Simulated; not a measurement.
# Angle-resolved view of monolayer T-CdI2, part 3 of 3

How far below the vacuum do the levels of monolayer T-CdI2 lie, and where along the normal do they sit? Spin–orbit coupling is left out of the bands unless a step names it.

DFT, LDA, plane-wave PAW, default files, scalar-relativistic (the session's first sound run).

So far, gap on the k-mesh (eV): step 2 (the crystal that the slab is cut from) 2.21.

### 5. With PBEsol (continued)

From the valence-band maximum. Table of planar mean, electrostatic potential by z:

z (Å), planar mean, electrostatic potential (eV) and a bar from the least value:
```
      0.0       6.36 ##############################
      0.5       6.36 ##############################
      1.0       6.36 ##############################
      1.5       6.36 ##############################
      2.0       6.36 ##############################
      2.5       6.36 ##############################
      3.0       6.36 ##############################
      3.5       6.36 ##############################
      4.0       6.36 ##############################
      4.5       6.36 ##############################
      5.0       6.34 ##############################
      5.5       6.25 ##############################
      6.0       5.87 ############################
      6.5       4.15 ######################
      7.0       0.41 #########
      7.5       0.14 #########
      8.0      -1.17 ####
      8.5      -1.66 ##
      9.0      -2.34 
      9.5      -2.16 #
     10.0      -1.70 ##
     10.5      -0.91 #####
     11.0       0.11 ########
     11.5       0.77 ###########
     12.0       4.61 ########################
     12.5       5.98 #############################
     13.0       6.28 ##############################
     13.5       6.34 ##############################
     14.0       6.36 ##############################
     14.5       6.36 ##############################
     15.0       6.36 ##############################
     15.5       6.36 ##############################
     16.0       6.36 ##############################
     16.5       6.36 ##############################
     17.0       6.36 ##############################
     17.5       6.36 ##############################
     18.0       6.36 ##############################
```

Levels are drawn here with a half width of 0.05 eV, so heights of A(k,E) don't compare between steps with other widths.

The two runs compared:

```
                                                                quantity  this run  base run  difference
                                   ionisation potential, upper face (eV)    6.3636    6.5352      -0.172
upper vacuum level less the lowest empty level (Kohn–Sham affinity) (eV)    3.7729    4.0527      -0.280
                                                  gap on the k-mesh (eV)    2.5907    2.4825       0.108
```

The two runs differ clearly in the upper vacuum level less the lowest empty level (Kohn–Sham affinity): 3.77 eV against 4.05 eV.

### 6. Other settings

This step: DFT, LDA, plane-wave PAW, default files, scalar-relativistic; changed: basis.ecutwfc = "22.0 Ry", scf.convergence.dr2_threshold = 0.0001, basis.ecutrho_ratio = 12.

Other settings are tried.

input.yaml

```yaml
crystal:
  lattice:
    - [4.2440000002, 0.0, 0.0]
    - [-2.1220000001, 3.6754118138, 0.0]
    - [0.0, 0.0, 18.4185256]
  atoms:
    - { symbol: I, position: [0.3333333333, 0.6666666667, 0.5888002661] }
    - { symbol: Cd, position: [0.0, 0.0, 0.5] }
    - { symbol: I, position: [0.6666666667, 0.3333333333, 0.4111997339] }
kpoints:
  mp_grid: { grid: [6, 6, 1] }
scf:
  occupations: { method: fermi_dirac, width: 0.02 }
  n_extra_bands: 8
  convergence: { dr2_threshold: 0.0001 }
hamiltonian:
  xc: lda
  pseudopotentials: { kind: paw }
output:
  forces: true
  write_potential: true
  volumetric_format: []
  dos:
    projected: true
    de: 0.05
    e_range: [-30, 12]
    method: { smearing: { sigma: 0.12, scheme: gaussian } }
basis:
  ecutwfc: "22.0 Ry"
  ecutrho_ratio: 12
```

Launch:

```console
$ dft run input.yaml --threads 2 --pin off --max-ram 4096MiB --backend cpu --events-out ev --progress --plain --runs-dir out
```

Elapsed: 3.6 s, on 2 threads of Arm Neoverse N1, shared host; peak memory 0.54 GiB; 6.8 s of CPU time.

Residual by cycle:

cycle, log10 residual and a bar from the least value:
```
        1       -1.3 ##############################
        2       -2.5 #######################
        3       -3.3 ###################
        4       -4.5 ############
        5       -5.5 #######
        6       -6.8
```

The run finished with changed settings (basis.ecutwfc = "22.0 Ry", scf.convergence.dr2_threshold = 0.0001 and basis.ecutrho_ratio = 12); it serves as a test.

The two runs compared:

```
                                                                quantity   this run  sound run  difference
                                                        free energy (eV)  -22830.81  -22831.08       0.272
                                            energy at zero smearing (eV)  -22830.81  -22831.08       0.272
                                                       Fermi energy (eV)   -0.66215   -0.66035    -0.00180
                                                  gap on the k-mesh (eV)     2.4846     2.4825     0.00215
                                   ionisation potential, upper face (eV)      6.539     6.5352     0.00380
upper vacuum level less the lowest empty level (Kohn–Sham affinity) (eV)     4.0544     4.0527     0.00170
                                   ionisation potential, lower face (eV)      6.539     6.5352     0.00380
```

### 7. Results

```yaml
ionisation_potential: 6.54 eV
electron_affinity_kohn_sham: 4.05 eV
```

The valence top of monolayer T-CdI2 lies 6.54 eV below the vacuum and the lowest empty level 4.05 eV. The gap on the path is indirect, from a point between Γ and M to M. The scalar-relativistic gap is 0.27 eV wider than in the crystal as given, the usual direction, since the bands that disperse along the stacking narrow in few sheets; relaxation of the sheet may add to it. At 21.2 eV the valence spectrum has its highest listed peaks within 10.1 eV at 0.6 eV (I 5p), 1.5 eV (I 5p), 2.0 eV (I 5p), 2.6 eV (I 5p) and 7.4 eV (Cd 4d). At 1486.7 eV the valence spectrum has its highest listed peak within 13 eV at 7.4 eV (Cd 4d). The shell named is the one with most of the intensity, cross sections included, not always the one with most states there. In the main run, from 1486.7 eV towards hard X-rays the I 5s share grows by 26 points, as its cross section falls more slowly with photon energy than those of the shells it gains on. With PBEsol, the ionisation potential moves from 6.54 to 6.36 eV. The in-plane lattice is the parent's, not this functional's own, and band edges are sensitive to such strain. Semilocal functionals put filled localised shells such as Cd 4d too near the top of the filled states. Spin–orbit coupling is left out, which matters for the heavy atoms here. The affinity uses the Kohn–Sham gap, which is too small, so the true affinity is lower and the true ionisation potential usually higher.

[Logs are printed without paths, hosts, clocks, repeated set-up lines and the standing remarks that a program may print on its own settings, such as how far it seeks lower states.]

[Hosts, paths, dates, database ids (printed as entryN), source tags and the programs' standing remarks are cut or masked in the printed files.]

[Maps of the electrostatic potential energy from the program leave out the sawtooth potential of an applied field or a dipole correction, so their vacuum need not be flat; work functions include it.]
